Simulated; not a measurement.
# Li2ZrO3: spectral function in the small cell's zone, part 2 of 3

Aim: the bands of Li2ZrO3 unfolded onto the small cell's zone, to see what the superstructure does to them.

DFT, LDA, plane-wave PAW, default files, scalar-relativistic (the session's first sound run).

So far: The structure; Unfolding onto the small cell.

### Step 2. Unfolding onto the small cell (continued)

Shapes are the site's partial DOS without matrix elements, which overweights lines from ligand s bands. Table of intensity by emission energy less the core level's binding energy, zero at the valence-band maximum; read off at these points; values in % of the unpolarised maximum:

```csv
emission energy less the core level's binding energy (eV),Zr L-beta2,O K,"O K, E along x","O K, E along y","O K, E along z"
-27.0,0.794,0.226,0.244,0.218,0.217
-26.0,1.06,0.507,0.544,0.488,0.488
-25.0,1.23,0.698,0.679,0.679,0.735
-24.0,1.19,0.368,0.347,0.358,0.400
-23.0,1.19,0.179,0.171,0.174,0.190
-22.0,1.34,0.111,0.109,0.109,0.117
-21.0,1.66,0.0850,0.0836,0.0839,0.0876
-20.0,2.23,0.0744,0.0735,0.0738,0.0757
-19.0,3.27,0.0716,0.0713,0.0713,0.0722
-18.0,5.37,0.0746,0.0750,0.0745,0.0743
-17.0,9.99,0.0861,0.0888,0.0862,0.0833
-16.0,17.5,0.121,0.131,0.120,0.110
-15.5,19.4,0.138,0.150,0.136,0.127
-15.0,17.9,0.140,0.148,0.139,0.132
-14.0,10.7,0.121,0.121,0.122,0.118
-13.0,6.14,0.127,0.126,0.128,0.126
-12.0,4.24,0.148,0.145,0.149,0.148
-11.0,3.55,0.180,0.177,0.182,0.181
-10.0,3.50,0.228,0.223,0.231,0.229
-9.0,3.94,0.301,0.294,0.306,0.303
-8.0,5.01,0.419,0.408,0.427,0.423
-7.0,7.17,0.632,0.611,0.646,0.637
-6.0,11.9,1.08,1.04,1.11,1.09
-5.0,24.3,2.43,2.29,2.54,2.46
-4.0,61.5,15.0,13.3,16.4,15.2
-3.0,99.8,61.6,61.6,61.8,61.4
-2.0,80.8,59.5,60.7,56.6,61.2
-1.0,49.1,88.1,85.7,91.8,86.7
-0.6,37.6,99.6,98.3,103,97.1
-0.5,35.0,99.0,99.8,101,96.5
0.0,23.4,43.1,49.1,37.4,42.8
1.0,10.8,2.57,2.65,2.50,2.55
```

Window up to 8.4 eV. Shell moments, by row:

| element | shell | occupied states an atom | centre of occupied part (eV) | rms width of occupied part (eV) | centre up to the window's top (eV) | rms width up to the window's top (eV) |
| --- | --- | --- | --- | --- | --- | --- |
| Zr | 5s | 0.4324 | -9.58 | 6.896 | -2.672 | 9.967 |
| Zr | 4p | 5.662 | -25.22 | 0.1871 | -25.22 | 0.1871 |
| Zr | 5p | 0.3172 | -9.639 | 6.636 | -9.239 | 7.053 |
| Zr | 4d | 2.365 | -4.957 | 5.166 | 2.679 | 5.69 |
| O | 2s | 1.743 | -15.19 | 2.765 | -13.28 | 6.854 |
| O | 2p | 5.059 | -1.91 | 2.445 | -1.261 | 3.193 |
| Li | 2s | 0.2858 | -9.263 | 7.556 | -1.049 | 9.939 |
| Li | 2p* | 0.1162 | -1.547 | 0.9315 | 4.619 | 4.383 |

Shapes are the site's partial DOS without matrix elements, which overweights lines from ligand s bands. Emission peaks, by row:

```csv
line,energy (eV),height (%)
Zr L-beta2,-15.5,19.41
Zr L-beta2,-2.945,100
O K,-2.945,61.77
O K,-0.5454,100
"O K, E along x",-2.745,64.92
"O K, E along x",-0.4954,100.1
"O K, E along y",-3.095,62.55
"O K, E along y",-0.5954,103.8
"O K, E along z",-3.045,61.5
"O K, E along z",-0.5454,97.43
```

Valence density in the ac plane of the conventional cell at fractional y = 0.081, with atoms of Zr and O and Li within 0.2 Å of it. It is the smooth field of the valence electrons, not physical close to the nuclei.

Values in e/Å³, 15 rows by 15 columns, each cell a mean:
```
0.3 0.9 2.9 4.5 2.8 0.8 0.2 0.1 0.1 0.1 0.1 0.1 0.1 0.1 0.1
0.2 0.6 1.1 1.2 0.6 0.2 0.1 0.1 0.3 0.1 0.1 0.1 0.1 0.1 0.1
0.2 0.3 0.3 0.3 0.2 0.1 0.3 2.5 2.8 0.5 0.1 0.1 0.1 0.1 0.1
0.1 0.1 0.1 0.1 0.1 0.1 1.8 7.0 4.4 0.4 0.1 0.1 0.1 0.1 0.1
0.1 0.1 0.1 0.1 0.1 0.1 1.5 3.5 1.2 0.1 0.1 0.2 0.3 0.3 0.2
0.1 0.1 0.1 0.1 0.1 0.1 0.2 0.3 0.1 0.1 0.4 0.9 1.2 0.8 0.3
0.2 0.1 0.1 0.1 0.1 0.1 0.1 0.1 0.1 0.4 1.6 3.9 3.9 1.6 0.5
0.2 0.2 0.2 0.2 0.1 0.1 0.1 0.1 0.2 1.0 4.0 6.9 5.1 1.6 0.4
1.1 1.1 0.7 0.2 0.1 0.1 0.0 0.1 0.3 1.2 3.9 5.1 2.7 0.9 0.6
3.4 3.1 1.4 0.3 0.1 0.1 0.1 0.1 0.2 0.7 1.5 1.5 0.8 0.9 2.2
3.7 3.8 1.6 0.3 0.1 0.1 0.1 0.1 0.2 0.3 0.4 0.4 0.6 2.0 3.8
3.8 3.1 1.1 0.4 0.4 0.4 0.2 0.1 0.1 0.1 0.1 0.2 0.8 2.9 4.0
3.0 1.5 0.7 1.2 1.6 1.1 0.4 0.1 0.1 0.1 0.1 0.2 0.8 2.4 3.5
0.9 0.6 1.6 4.1 4.9 2.3 0.5 0.1 0.1 0.1 0.1 0.2 0.4 1.0 1.3
0.3 0.8 3.2 6.6 5.9 2.1 0.4 0.1 0.0 0.1 0.1 0.1 0.2 0.2 0.3
```
Columns run along a (5.4 Å), rows up along c (5.4 Å), edges of the conventional cell, whose origin can differ from the input's. Atoms in or near the plane, at fractional coordinates: Zr at (0.00, 0.25), O at (0.24, 0.02), O at (0.76, 0.48), Li at (0.50, 0.75).

ELF in the ac plane of the conventional cell at fractional y = 0.081, with atoms of Zr and O and Li within 0.2 Å of it. It is the smooth field of the valence electrons, not physical close to the nuclei.

Ten even steps from '_' (0.02) to '@' (0.98), each cell a mean:
```
==######%%##==________________
--**######==..__..__________..
..--++++--__..**##..__________
__......____++@@%%..____....__
____________++%%==__::==++==::
::____________..__::**######++
..______________::**%%####%%**
..______________==####==**##==
==++--________..++%%##**##==::
####**..________==##%%##++--**
--##**....::..__::++**==::****
==##==::++++--____..::..--##++
##++--**##%%**::________==####
----**####%%##::________::==++
::**##==++%%**..______________
```
Columns run along a (5.4 Å), rows up along c (5.4 Å), edges of the conventional cell, whose origin can differ from the input's. Atoms in or near the plane, at fractional coordinates: Zr at (0.00, 0.25), O at (0.24, 0.02), O at (0.76, 0.48), Li at (0.50, 0.75).

Electrostatic potential energy in the ac plane of the conventional cell at fractional y = 0.081, with atoms of Zr and O and Li within 0.2 Å of it. With pseudopotentials it is smooth inside the atoms' cores, unlike the true potential.

Ten even steps from '_' (-56 eV) to '@' (12 eV), each cell a mean:
```
@@%%==--++@@@@@@@@@@@@@@@@@@@@
@@@@%%%%@@@@@@%%%%%%@@@@@@@@@@
@@@@@@@@@@@@%%++++##@@@@@@@@@@
@@@@@@@@@@%%**==++##@@@@@@@@@@
@@@@@@@@@@%%**++**@@@@@@@@@@@@
@@@@@@@@@@@@%%%%@@@@@@%%##@@@@
@@@@@@@@@@@@@@@@@@@@##====##@@
%%%%%%@@@@@@@@@@@@%%==..::##@@
++++##%%@@@@@@@@@@%%==--++%%##
__..==##@@@@@@@@@@@@####%%##--
____==%%@@@@@@@@@@@@@@@@##--__
__..**%%@@@@@@@@@@@@@@%%**..__
..++%%%%##%%@@@@@@@@@@%%**::__
**%%##----++@@@@@@@@@@%%##**++
%%%%==..::**@@@@@@@@@@@@%%%%%%
```
Columns run along a (5.4 Å; values clipped at the 3rd and 97th percentile), rows up along c (5.4 Å), edges of the conventional cell, whose origin can differ from the input's. Atoms in or near the plane, at fractional coordinates: Zr at (0.00, 0.25), O at (0.24, 0.02), O at (0.76, 0.48), Li at (0.50, 0.75).

Recipe: projected DOS times atomic cross section and asymmetry factor (linear light, 10° from the polarisation), occupied states only, Fermi edge at 300 K, a Lorentzian width of 0.2 eV growing by 0.08 eV per eV of binding energy, and a resolution of 0.35 eV. Curves are cut 10 eV under the photon energy, above any shell that the free atom's threshold puts out of reach, or at the lower edge of the window: 11.2 eV at 21.2 eV, 27 eV at 100 eV, 27 eV at 1486.7 eV and 27 eV at 5950 eV. A star in tables and legends marks shells that hold the states left over by the projection (0.8 % of the filled ones), a stand-in for orbitals that the files don't project on. Matrix elements of the solid and inelastic losses aren't modelled, nor non-dipole terms, which matter above 3 keV.

Share of each shell in the spectrum's area (%), by photon energy:

| shell | 21.2 eV | 100 eV | 1486.7 eV | 5950 eV |
| --- | --- | --- | --- | --- |
| Zr 4p | 0.0 | 2.0 | 62.2 | 74.3 |
| Zr 4d | 18.0 | 0.2 | 5.8 | 1.5 |
| O 2s | 0.0 | 26.4 | 28.4 | 22.1 |
| O 2p | 81.4 | 71.1 | 2.9 | 0.4 |

States with weight above 0.08 nearest the zero at Γ of the zone, within the window kept, -3.8 to 7.4 eV (levels that the program groups as degenerate share a row):

| E (eV) | weight, total |
| --- | --- |
| -1.71 | 0.08 |
| -1.58 | 0.09 |
| -0.28 | 0.23 |
| -0.21 | 0.89 |
| -0.08 | 0.63 |
| 0.00 | 0.80 |
| 4.64 | 0.36 |
| 4.73 | 0.28 |
| 4.84 | 0.37 |
| 6.22 | 0.90 |

States with weight above 0.08 nearest the zero at X of the zone, within the window kept, -3.8 to 7.4 eV (levels that the program groups as degenerate share a row):

```
E (eV)  weight, total
 -2.95           0.10
 -2.77           0.63
 -2.46           0.22
 -2.14           0.16
 -1.66           0.12
 -1.26           0.16
 -1.23           0.74
 -0.67           0.68
  3.71           0.48
  4.28           0.17
```

States with weight above 0.08 nearest the zero at U of the zone, within the window kept, -3.8 to 7.4 eV (levels that the program groups as degenerate share a row):

| E (eV) | weight, total |
| --- | --- |
| -3.02 | 0.11 |
| -2.87 | 0.10 |
| -2.74 | 0.60 |
| -2.12 | 0.19 |
| -2.01 | 0.39 |
| -1.58 | 0.19 |
| -1.32 | 0.16 |
| -1.16 | 0.12 |
| -0.91 | 0.31 |
| -0.80 | 0.23 |

States with weight above 0.08 nearest the zero at K of the zone, within the window kept, -3.8 to 7.4 eV (levels that the program groups as degenerate share a row):

```
E (eV)  weight, total
 -2.48           0.18
 -2.27           0.38
 -2.10           0.17
 -1.58           0.30
 -1.34           0.19
 -1.19           0.10
 -1.06           0.19
 -0.51           0.09
 -0.32           0.14
 -0.25           0.14
```

At this level the gap is 3.49 eV on the path.

Wall times in the study that this comes from, which may hold more runs than are used here (Li2ZrO3, 12 atoms, k-mesh 6×6×6, cutoff 420 eV), all on 4 threads of Intel Xeon Platinum 8488C (Sapphire Rapids), shared host:

| run | level | dense mesh | wall time |
| --- | --- | --- | --- |
| SCF, states at listed k-points, bands and DOS | LDA | 8×8×8 | 14 s |
| SCF and states at listed k-points | LDA, spin-orbit | – | 67 s |

[end of part 2 of 3]

[Logs are printed without paths, hosts, clocks, repeated set-up lines and the standing remarks that a program may print on its own settings, such as how far it seeks lower states.]

[Hosts, paths, dates, database ids (printed as entryN), source tags and the programs' standing remarks are cut or masked in the printed files.]

[Maps of the electrostatic potential energy from the program leave out the sawtooth potential of an applied field or a dipole correction, so their vacuum need not be flat; work functions include it.]
